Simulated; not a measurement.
**Elastic response of Pnnm (COD entry) AlH3, size series (96 atoms)**

Aim: relax Pnnm (COD entry) AlH3, size series (96 atoms), then change its volume and shape to read moduli from the stress.

Method: Kohn-Sham DFT, PBE, PAW (set soft_2), plane waves.

## 1. The structure

The cell holds 96 atoms: 24 Al and 72 H. Its edges and angles: a = 10.761 Å, b = 7.356 Å, c = 11.550 Å, α = 90.0°, β = 90.0°, γ = 90.0°. It derives from AlH3 (Pnnm, COD entry), repeated 2×1×2. Pnnm (COD entry) AlH3 (cell 5.381, 7.356, 5.775, 90, 90, 90), 2 x 1 x 2 conventional cells; ideal positions.

Limits known from the start: The Brillouin zone is sampled at Γ only.

## 2. Single point at the start

A single point comes first, to see the forces before anything moves.

Input file input.yaml:

```yaml
crystal:
  lattice:
    - [10.7612, 0.0, 0.0]
    - [0.0, 7.3555, 0.0]
    - [0.0, 0.0, 11.5502]
  atoms:
    - { symbol: Al, position: [0.0, 0.0, 0.25] }
    - { symbol: Al, position: [0.25, 0.5, 0.0] }
    - { symbol: Al, position: [0.39371, 0.08486, 0.0] }
    - { symbol: Al, position: [0.10629, 0.91514, 0.0] }
    - { symbol: Al, position: [0.35629, 0.58486, 0.25] }
    - { symbol: Al, position: [0.14371, 0.41514, 0.25] }
    - { symbol: H, position: [0.0, 0.5, 0.25] }
    - { symbol: H, position: [0.25, 0.0, 0.0] }
    - { symbol: H, position: [0.3811, 0.0777, 0.1544] }
    - { symbol: H, position: [0.1189, 0.9223, 0.1544] }
    - { symbol: H, position: [0.3689, 0.5777, 0.0956] }
    - { symbol: H, position: [0.1311, 0.4223, 0.0956] }
    - { symbol: H, position: [0.1189, 0.9223, 0.3456] }
    - { symbol: H, position: [0.3811, 0.0777, 0.3456] }
    - { symbol: H, position: [0.1311, 0.4223, 0.4044] }
    - { symbol: H, position: [0.3689, 0.5777, 0.4044] }
    - { symbol: H, position: [0.0468, 0.1302, 0.0] }
    - { symbol: H, position: [0.4532, 0.8698, 0.0] }
    - { symbol: H, position: [0.2032, 0.6302, 0.25] }
    - { symbol: H, position: [0.2968, 0.3698, 0.25] }
    - { symbol: H, position: [0.3125, 0.2775, 0.0] }
    - { symbol: H, position: [0.1875, 0.7225, 0.0] }
    - { symbol: H, position: [0.4375, 0.7775, 0.25] }
    - { symbol: H, position: [0.0625, 0.2225, 0.25] }
    - { symbol: Al, position: [0.0, 0.0, 0.75] }
    - { symbol: Al, position: [0.25, 0.5, 0.5] }
    - { symbol: Al, position: [0.39371, 0.08486, 0.5] }
    - { symbol: Al, position: [0.10629, 0.91514, 0.5] }
    - { symbol: Al, position: [0.35629, 0.58486, 0.75] }
    - { symbol: Al, position: [0.14371, 0.41514, 0.75] }
    - { symbol: H, position: [0.0, 0.5, 0.75] }
    - { symbol: H, position: [0.25, 0.0, 0.5] }
    - { symbol: H, position: [0.3811, 0.0777, 0.6544] }
    - { symbol: H, position: [0.1189, 0.9223, 0.6544] }
    - { symbol: H, position: [0.3689, 0.5777, 0.5956] }
    - { symbol: H, position: [0.1311, 0.4223, 0.5956] }
    - { symbol: H, position: [0.1189, 0.9223, 0.8456] }
    - { symbol: H, position: [0.3811, 0.0777, 0.8456] }
    - { symbol: H, position: [0.1311, 0.4223, 0.9044] }
    - { symbol: H, position: [0.3689, 0.5777, 0.9044] }
    - { symbol: H, position: [0.0468, 0.1302, 0.5] }
    - { symbol: H, position: [0.4532, 0.8698, 0.5] }
    - { symbol: H, position: [0.2032, 0.6302, 0.75] }
    - { symbol: H, position: [0.2968, 0.3698, 0.75] }
    - { symbol: H, position: [0.3125, 0.2775, 0.5] }
    - { symbol: H, position: [0.1875, 0.7225, 0.5] }
    - { symbol: H, position: [0.4375, 0.7775, 0.75] }
    - { symbol: H, position: [0.0625, 0.2225, 0.75] }
    - { symbol: Al, position: [0.5, 0.0, 0.25] }
    - { symbol: Al, position: [0.75, 0.5, 0.0] }
    - { symbol: Al, position: [0.89371, 0.08486, 0.0] }
    - { symbol: Al, position: [0.60629, 0.91514, 0.0] }
    - { symbol: Al, position: [0.85629, 0.58486, 0.25] }
    - { symbol: Al, position: [0.64371, 0.41514, 0.25] }
    - { symbol: H, position: [0.5, 0.5, 0.25] }
    - { symbol: H, position: [0.75, 0.0, 0.0] }
    - { symbol: H, position: [0.8811, 0.0777, 0.1544] }
    - { symbol: H, position: [0.6189, 0.9223, 0.1544] }
    - { symbol: H, position: [0.8689, 0.5777, 0.0956] }
    - { symbol: H, position: [0.6311, 0.4223, 0.0956] }
    - { symbol: H, position: [0.6189, 0.9223, 0.3456] }
    - { symbol: H, position: [0.8811, 0.0777, 0.3456] }
    - { symbol: H, position: [0.6311, 0.4223, 0.4044] }
    - { symbol: H, position: [0.8689, 0.5777, 0.4044] }
    - { symbol: H, position: [0.5468, 0.1302, 0.0] }
    - { symbol: H, position: [0.9532, 0.8698, 0.0] }
    - { symbol: H, position: [0.7032, 0.6302, 0.25] }
    - { symbol: H, position: [0.7968, 0.3698, 0.25] }
    - { symbol: H, position: [0.8125, 0.2775, 0.0] }
    - { symbol: H, position: [0.6875, 0.7225, 0.0] }
    - { symbol: H, position: [0.9375, 0.7775, 0.25] }
    - { symbol: H, position: [0.5625, 0.2225, 0.25] }
    - { symbol: Al, position: [0.5, 0.0, 0.75] }
    - { symbol: Al, position: [0.75, 0.5, 0.5] }
    - { symbol: Al, position: [0.89371, 0.08486, 0.5] }
    - { symbol: Al, position: [0.60629, 0.91514, 0.5] }
    - { symbol: Al, position: [0.85629, 0.58486, 0.75] }
    - { symbol: Al, position: [0.64371, 0.41514, 0.75] }
    [... 12 atom lines left out ...]
    - { symbol: H, position: [0.7032, 0.6302, 0.75] }
    - { symbol: H, position: [0.7968, 0.3698, 0.75] }
    - { symbol: H, position: [0.8125, 0.2775, 0.5] }
    - { symbol: H, position: [0.6875, 0.7225, 0.5] }
    - { symbol: H, position: [0.9375, 0.7775, 0.75] }
    - { symbol: H, position: [0.5625, 0.2225, 0.75] }
kpoints:
  mp_grid: { grid: [1, 1, 1] }
hamiltonian:
  xc: pbe
scf:
  occupations: { method: fixed }
output:
  forces: true
```

Launch:

```sh
$ dft run input.yaml --threads 4 --pin off --max-ram 8192MiB --backend cpu --events-out ev --progress --plain --runs-dir out
```

Numbers of over 12 decimals in the logs are rounded to 6 here.

The program printed:

```text
[...]
Pseudopotentials: kind: paw
Pseudopotential: Al, paw, valence charge 3, recommended cutoff 420 eV (normal), Al.paw
Pseudopotential: H, paw, valence charge 1, recommended cutoff 420 eV (normal), H.paw
[... 5 lines on functional and potentials left out ...]
Crystal: 96 atoms, lattice volume = 914.245 Å³
Basis set: ecut = 420 eV, 17841 PW (Γ), exchange–correlation on 144×100×160 points (8 copies of the dense FFT grid, shifted against one another)
Bands: 168, of which v1, the nominal top of the filled ones, is band 72 counted from 1 (71 counted from 0)
Symmetry: 32 space group operations
Space group: Pnnm (ITA 58), of the structure as read, at distance tolerance 9.7e-5 Å
k-points: 1
[... 5 lines on functional and potentials left out ...]
Initial density: superposition of atomic densities (neutral atoms: chi_scale 0, normalization atom), corrected by the library's trained network
Initial wavefunctions: pseudopotential atomic-orbital guess
[...]
SCF iter   1: F=—  HF=-14038.136673 eV  |F-HF|=—  |Δ(HF+E_count)|=         —  Δρ=3.85e-3  dr2=2.28e-1  ethr=1.77e-3  ⟨swp⟩=5.0  Hψ=553  notcnv=0  defer=90
preconditioner: auto → Resta (q_TF=auto, 2.005 Å⁻¹)  ε∞=2.7  [insulator: Δε(μ)=3.287 eV  Ē_g=11.189 eV  n_scr=120 (ndim 8)  ℏωp=14.7 eV  f_vac=0.000  ε∞_Penn≈2.7]
SCF iter   2: F=—  HF=-14038.075983 eV  |F-HF|=—  |Δ(HF+E_count)|=   6.07e-2  Δρ=1.59e-3  dr2=3.78e-2  ethr=1.58e-4  ⟨swp⟩=2.0  Hψ=179  notcnv=0  defer=93
SCF iter   3: F=—  HF=-14038.069868 eV  |F-HF|=—  |Δ(HF+E_count)|=   6.12e-3  Δρ=4.19e-4  dr2=1.50e-3  ethr=2.63e-5  ⟨swp⟩=3.0  Hψ=139  notcnv=0  defer=13
automatic band count: iteration 3 solves 88 bands in place of 168: the levels show a gap, and the empty bands left out lie too high to hold charge; the band table lists the bands solved (type scf.n_extra_bands for more)
SCF iter   4: F=—  HF=-14038.070774 eV  |F-HF|=—  |Δ(HF+E_count)|=   9.06e-4  Δρ=6.26e-5  dr2=5.06e-5  ethr=1.04e-6  ⟨swp⟩=2.0  Hψ=146  notcnv=0  defer=13
SCF iter   5: F=—  HF=-14038.071162 eV  |F-HF|=—  |Δ(HF+E_count)|=   3.87e-4  Δρ=1.54e-5  dr2=2.95e-6  ethr=3.51e-8  ⟨swp⟩=2.0  Hψ=151  notcnv=0  defer=9
SCF iter   6: F=—  HF=-14038.071167 eV  |F-HF|=—  |Δ(HF+E_count)|=   5.52e-6  Δρ=3.19e-6  dr2=1.24e-7  ethr=2.05e-9  ⟨swp⟩=2.0  Hψ=147  notcnv=0  defer=9
SCF iter   7: F=-14038.071167 eV  HF=-14038.071167 eV  |F-HF|=3.31e-9  |Δ(HF+E_count)|=   2.33e-7  Δρ=5.67e-7  dr2=3.00e-9  ethr=6.94e-11  ⟨swp⟩=4.0  Hψ=296  notcnv=0
SCF 1 converged in 7 iterations: F = -14038.071167 eV  dr2 = 3.00e-9
[...]
SCF converged after 7 iterations
Free energy (F): -14038.071167 eV
Harris-Foulkes:  -14038.071167 eV  (|F-HF|=3.31e-9)
Internal energy: -14038.071167 eV  (E = F + TS)
E sigma→0 (E₀):  -14038.071167 eV
Fermi energy:    0.772886 eV
--- Per-component energies (eV) ---
[...]
Σ components = -14038.071167   (vs F -14038.071167, Δ=0.00e0)
--- Forces (eV/Å), atoms counted from 1 ---
  atom   1  Al    -0.00000000    -0.00000000    -0.00000000
  atom   2  Al    -0.00000000     0.00000000     0.00000000
  atom   3  Al    -0.57725439    -0.03748197     0.00000000
  atom   4  Al     0.57725439     0.03748197    -0.00000000
[...]
atom  96  H      0.13373108    -0.78280918     0.00000000
  max |Σ_I F_I| component: 1.17e-15 eV/Å
```

Elapsed: 1.6 s, on 4 threads of AMD EPYC 9R45, shared host; peak memory 0.8 GiB.

Reading the cycles: dr2 is the Hartree energy of the density residual (eV), the measure of convergence; HF is the Harris–Foulkes estimate of the energy, which meets the free energy F at convergence.

The r.m.s. force at the start is 0.37 eV/Å.

## 3. Cell and atoms relaxed

The cell is relaxed with the atoms, since the starting lattice needn't suit this functional.

Input file input.yaml:

```yaml
crystal:
  lattice:
    - [10.7612, 0.0, 0.0]
    - [0.0, 7.3555, 0.0]
    - [0.0, 0.0, 11.5502]
  atoms:
    [... the 96 atom lines of step 2 ...]
kpoints:
  mp_grid: { grid: [1, 1, 1] }
hamiltonian:
  xc: pbe
scf:
  occupations: { method: fixed }
output:
  forces: true
relax:
  f_tol: 0.05
  max_steps: 150
  cell: {}
```

The program printed:

```text
[...]
Crystal: 96 atoms, lattice volume = 914.245 Å³
Basis set: ecut = 420 eV, 17841 PW (Γ), exchange–correlation on 144×100×160 points (8 copies of the dense FFT grid, shifted against one another)
Bands: 168, of which v1, the nominal top of the filled ones, is band 72 counted from 1 (71 counted from 0)
Symmetry: 32 space group operations
[...]
k-points: 1
[...]
SCF iter   1: F=—  HF=-14038.136673 eV  |F-HF|=—  |Δ(HF+E_count)|=         —  Δρ=3.85e-3  dr2=2.28e-1  ethr=1.77e-3  ⟨swp⟩=5.0  Hψ=553  notcnv=0  defer=90
[...]
SCF iter   7: F=-14038.071167 eV  HF=-14038.071167 eV  |F-HF|=3.31e-9  |Δ(HF+E_count)|=   2.33e-7  Δρ=5.67e-7  dr2=2.99e-9  ethr=6.94e-11  ⟨swp⟩=4.0  Hψ=296  notcnv=0
SCF 1 converged in 7 iterations: F = -14038.071167 eV  dr2 = 2.99e-9
[...]
relax step   1: F+E_penalty+E_count = -14038.07116742 eV  Δ(F+E_penalty+E_count) = +0.000e0 eV  max|allowed force component| = 7.828e-1 eV/Å  Δτ_max = 0.0000 Å  P = +0.257 GPa  Ω = 914.245 Å³  (7 SCF iters, dr2 threshold 1.00e-7 eV, accepted)
[...]
relax step   2: F+E_penalty+E_count = -14041.30511587 eV  Δ(F+E_penalty+E_count) = -3.234e0 eV  max|allowed force component| = 1.481e-1 eV/Å  Δτ_max = 0.1959 Å  P = -0.294 GPa  Ω = 955.230 Å³  energy of the carried Pulay correction = -4.785e-2 eV  (6 SCF iters, dr2 threshold 9.60e-6 eV, accepted)
[...]
relax step   3: F+E_penalty+E_count = -14041.80830187 eV  Δ(F+E_penalty+E_count) = -5.032e-1 eV  max|allowed force component| = 3.791e-1 eV/Å  Δτ_max = 0.2000 Å  P = -0.198 GPa  Ω = 939.772 Å³  energy of the carried Pulay correction = -3.005e-2 eV  (6 SCF iters, dr2 threshold 9.60e-6 eV, accepted)
[...]
relax step   4: F+E_penalty+E_count = -14041.93927399 eV  Δ(F+E_penalty+E_count) = -1.310e-1 eV  max|allowed force component| = 9.357e-2 eV/Å  Δτ_max = 0.0302 Å  P = -0.078 GPa  Ω = 939.834 Å³  energy of the carried Pulay correction = -3.012e-2 eV  (5 SCF iters, dr2 threshold 8.98e-6 eV, accepted)
[...]
relax step   5: F+E_penalty+E_count = -14041.94916983 eV  Δ(F+E_penalty+E_count) = -9.896e-3 eV  max|allowed force component| = 7.059e-3 eV/Å  Δτ_max = 0.0047 Å  P = +0.032 GPa  Ω = 937.181 Å³  energy of the carried Pulay correction = -2.704e-2 eV  (5 SCF iters, dr2 threshold 5.47e-7 eV, accepted)
relax step   6: F+E_penalty+E_count = -14041.98465421 eV  Δ(F+E_penalty+E_count) = -3.548e-2 eV  max|allowed force component| = 6.965e-3 eV/Å  Δτ_max = 0.0000 Å  P = +0.066 GPa  Ω = 937.181 Å³  stress off target by 1.10e-1 GPa  SCF on the basis re-selected at this cell (its energy is not comparable with the rows above)  (5 SCF iters)
[...]
relax step   7: F+E_penalty+E_count = -14041.98392359 eV  Δ(F+E_penalty+E_count) = +7.306e-4 eV  max|allowed force component| = 5.092e-3 eV/Å  Δτ_max = 0.0022 Å  P = -0.009 GPa  Ω = 938.380 Å³  energy of the carried Pulay correction = -1.426e-3 eV  (6 SCF iters, dr2 threshold 3.02e-8 eV, accepted)
[...]
relax step   8: F+E_penalty+E_count = -14041.98606913 eV  Δ(F+E_penalty+E_count) = -2.146e-3 eV  max|allowed force component| = 5.054e-3 eV/Å  Δτ_max = 0.0000 Å  P = -0.009 GPa  Ω = 938.380 Å³  stress off target by 1.70e-2 GPa  SCF on the basis re-selected at this cell (its energy is not comparable with the rows above)  (4 SCF iters)
[...]
SCF converged after 4 iterations
Free energy (F): -14041.986069 eV
[...]
Internal energy: -14041.986069 eV  (E = F + TS)
E sigma→0 (E₀):  -14041.986069 eV
Fermi energy:    0.498147 eV
[...]
--- Forces (eV/Å), atoms counted from 1 ---
  atom   1  Al     0.00000000     0.00000000     0.00000000
  atom   2  Al     0.00000000    -0.00000000    -0.00000000
  atom   3  Al    -0.00505359     0.00062726     0.00000000
  atom   4  Al     0.00505359    -0.00062726    -0.00000000
  atom   5  Al     0.00505359     0.00062726     0.00000000
  atom   6  Al    -0.00505359    -0.00062726    -0.00000000
  atom   7  H     -0.00000000    -0.00000000     0.00000000
  atom   8  H     -0.00000000    -0.00000000     0.00000000
  atom   9  H     -0.00028791     0.00149530    -0.00145634
  atom  10  H      0.00028791    -0.00149530    -0.00145634
  atom  11  H      0.00028791     0.00149530     0.00145634
  atom  12  H     -0.00028791    -0.00149530     0.00145634
  atom  13  H      0.00028791    -0.00149530     0.00145634
  atom  14  H     -0.00028791     0.00149530     0.00145634
[...]
atom  95  H     -0.00110746    -0.00169018    -0.00000000
  atom  96  H      0.00110746     0.00169018     0.00000000
  max |Σ_I F_I| component: 1.26e-17 eV/Å
--- Stress (GPa, compression-positive) ---
       -0.008686       0.000000       0.000000
        0.000000      -0.016994      -0.000000
        0.000000      -0.000000       0.000179
  P = ⅓ Tr σ = -0.0085 GPa (-0.085 kbar)
--- Relaxed structure (6 steps of the walk, 6 accepted, 2 SCFs on fresh bases) ---
  F+E_penalty+E_count = -14041.98606913 eV   max|allowed force component| = 5.054e-3 eV/Å   (the final SCF, on the basis selected at the relaxed cell)
  cell:  # Å, volume = 938.3798 Å³
    - [10.994015, 0, 0]
    - [0, 7.279936, 0]
    - [0, 0, 11.724512]
  atoms:
    - { symbol: Al, position: [-1.087271721066368e-19, 0, 0.250000] }
    - { symbol: Al, position: [0.25, 0.5, 0] }
    - { symbol: Al, position: [0.395187, 0.085228, 0] }
    - { symbol: Al, position: [0.104813, 0.914772, 0] }
[...]
- { symbol: H, position: [0.591028, 0.196052, 0.750000] }
```

Elapsed: 7.7 s, on 4 threads; peak memory 0.84 GiB; 25 s of CPU time.

The relaxation converged after 6 steps, with a largest force component of 0.0051 eV/Å.

## 4. Single point at the relaxed geometry

One more single point at the end of the walk gives the fuller output and checks the residual forces.

Input file input.yaml:

```yaml
crystal:
  lattice:
    - [10.99402, 0.0, 0.0]
    - [0.0, 7.27994, 0.0]
    - [0.0, 0.0, 11.72451]
  atoms:
    - { symbol: Al, position: [1.0, 1.0, 0.25] }
    - { symbol: Al, position: [0.25, 0.5, 1.0] }
    - { symbol: Al, position: [0.39519, 0.08523, 1.0] }
    - { symbol: Al, position: [0.10481, 0.91477, 1.0] }
    - { symbol: Al, position: [0.35481, 0.58523, 0.25] }
    - { symbol: Al, position: [0.14519, 0.41477, 0.25] }
    [... 84 atom lines left out ...]
    - { symbol: H, position: [0.70093, 0.64034, 0.75] }
    - { symbol: H, position: [0.79907, 0.35966, 0.75] }
    - { symbol: H, position: [0.84103, 0.30395, 0.5] }
    - { symbol: H, position: [0.65897, 0.69605, 0.5] }
    - { symbol: H, position: [0.90897, 0.80395, 0.75] }
    - { symbol: H, position: [0.59103, 0.19605, 0.75] }
kpoints:
  mp_grid: { grid: [1, 1, 1] }
hamiltonian:
  xc: pbe
scf:
  occupations: { method: fixed }
output:
  forces: true
  stress: true
  populations: intrinsic
  dos:
    method: { smearing: { sigma: 0.1 } }
    de: 0.1
    projected: { site_lists: { Al: [Al], H: [H] } }
  eigenvalues: true
  write_density: true
  write_potential: true
  volumetric_format: npy
  elf: true
```

The program printed:

```text
[...]
Crystal: 96 atoms, lattice volume = 938.381 Å³
Basis set: ecut = 420 eV, 18371 PW (Γ), exchange–correlation on 150×100×160 points (8 copies of the dense FFT grid, shifted against one another)
Bands: 168, of which v1, the nominal top of the filled ones, is band 72 counted from 1 (71 counted from 0)
Symmetry: 32 space group operations
[...]
k-points: 1
[...]
SCF iter   1: F=—  HF=-14042.005923 eV  |F-HF|=—  |Δ(HF+E_count)|=         —  Δρ=2.80e-3  dr2=9.96e-2  ethr=1.77e-3  ⟨swp⟩=5.0  Hψ=598  notcnv=0  defer=92
[...]
SCF iter   6: F=-14041.986065 eV  HF=-14041.986065 eV  |F-HF|=5.91e-8  |Δ(HF+E_count)|=   2.17e-6  Δρ=2.38e-6  dr2=9.16e-8  ethr=6.94e-11  ⟨swp⟩=26.0  Hψ=2094  notcnv=0
SCF 1 converged in 6 iterations: F = -14041.986065 eV  dr2 = 9.16e-8
[...]
SCF converged after 6 iterations
Free energy (F): -14041.986065 eV
[...]
Internal energy: -14041.986065 eV  (E = F + TS)
E sigma→0 (E₀):  -14041.986065 eV
Fermi energy:    0.498086 eV
[...]
--- Forces (eV/Å), atoms counted from 1 ---
  atom   1  Al     0.00000000     0.00000000     0.00000000
  atom   2  Al    -0.00000000     0.00000000     0.00000000
  atom   3  Al    -0.00579022     0.00052101    -0.00000000
  atom   4  Al     0.00579022    -0.00052101    -0.00000000
  atom   5  Al     0.00579022     0.00052101    -0.00000000
  atom   6  Al    -0.00579022    -0.00052101    -0.00000000
  atom   7  H      0.00000000     0.00000000    -0.00000000
  atom   8  H     -0.00000000    -0.00000000    -0.00000000
  atom   9  H     -0.00004870     0.00150556    -0.00124652
  atom  10  H      0.00004870    -0.00150556    -0.00124652
  atom  11  H      0.00004870     0.00150556     0.00124652
  atom  12  H     -0.00004870    -0.00150556     0.00124652
  atom  13  H      0.00004870    -0.00150556     0.00124652
  atom  14  H     -0.00004870     0.00150556     0.00124652
[...]
atom  95  H     -0.00099501    -0.00167387    -0.00000000
  atom  96  H      0.00099501     0.00167387    -0.00000000
  max |Σ_I F_I| component: 4.77e-18 eV/Å
--- Stress (GPa, compression-positive) ---
       -0.009431       0.000000       0.000000
        0.000000      -0.016513       0.000000
        0.000000       0.000000       0.000428
  P = ⅓ Tr σ = -0.0085 GPa (-0.085 kbar)
--- Band table (eV) ---
[...]
--- intrinsic populations: 96 sites ---
  site symbol       q [e]
     0     Al      2.2501
     1     Al      2.2501
     2     Al      2.3020
[...]
95      H      1.2706
  spilling = -0.000000 (of n_electrons = 144.000000)
```

It took 2.5 s on 4 threads; peak memory 0.87 GiB; 6.6 s of CPU time.

Read from the output:

```
free energy                                      : -14041.9861 eV
free energy per atom                             : -146.2707 eV/atom
SCF cycles                                       : 6
pressure                                         : -0.008505 GPa
r.m.s. force component                           : 0.00162 eV/Å
longest force                                    : 0.00581 eV/Å
Fermi energy                                     : 0.4981 eV
gap (highest filled to lowest empty level) : 3.423 eV
```

(Part 1 of 3 ends here.)

[Logs are printed without paths, hosts, clocks, repeated set-up lines and the standing remarks that a program may print on its own settings, such as how far it seeks lower states.]

[Hosts, paths, dates, database ids (printed as entryN), source tags and the programs' standing remarks are cut or masked in the printed files.]
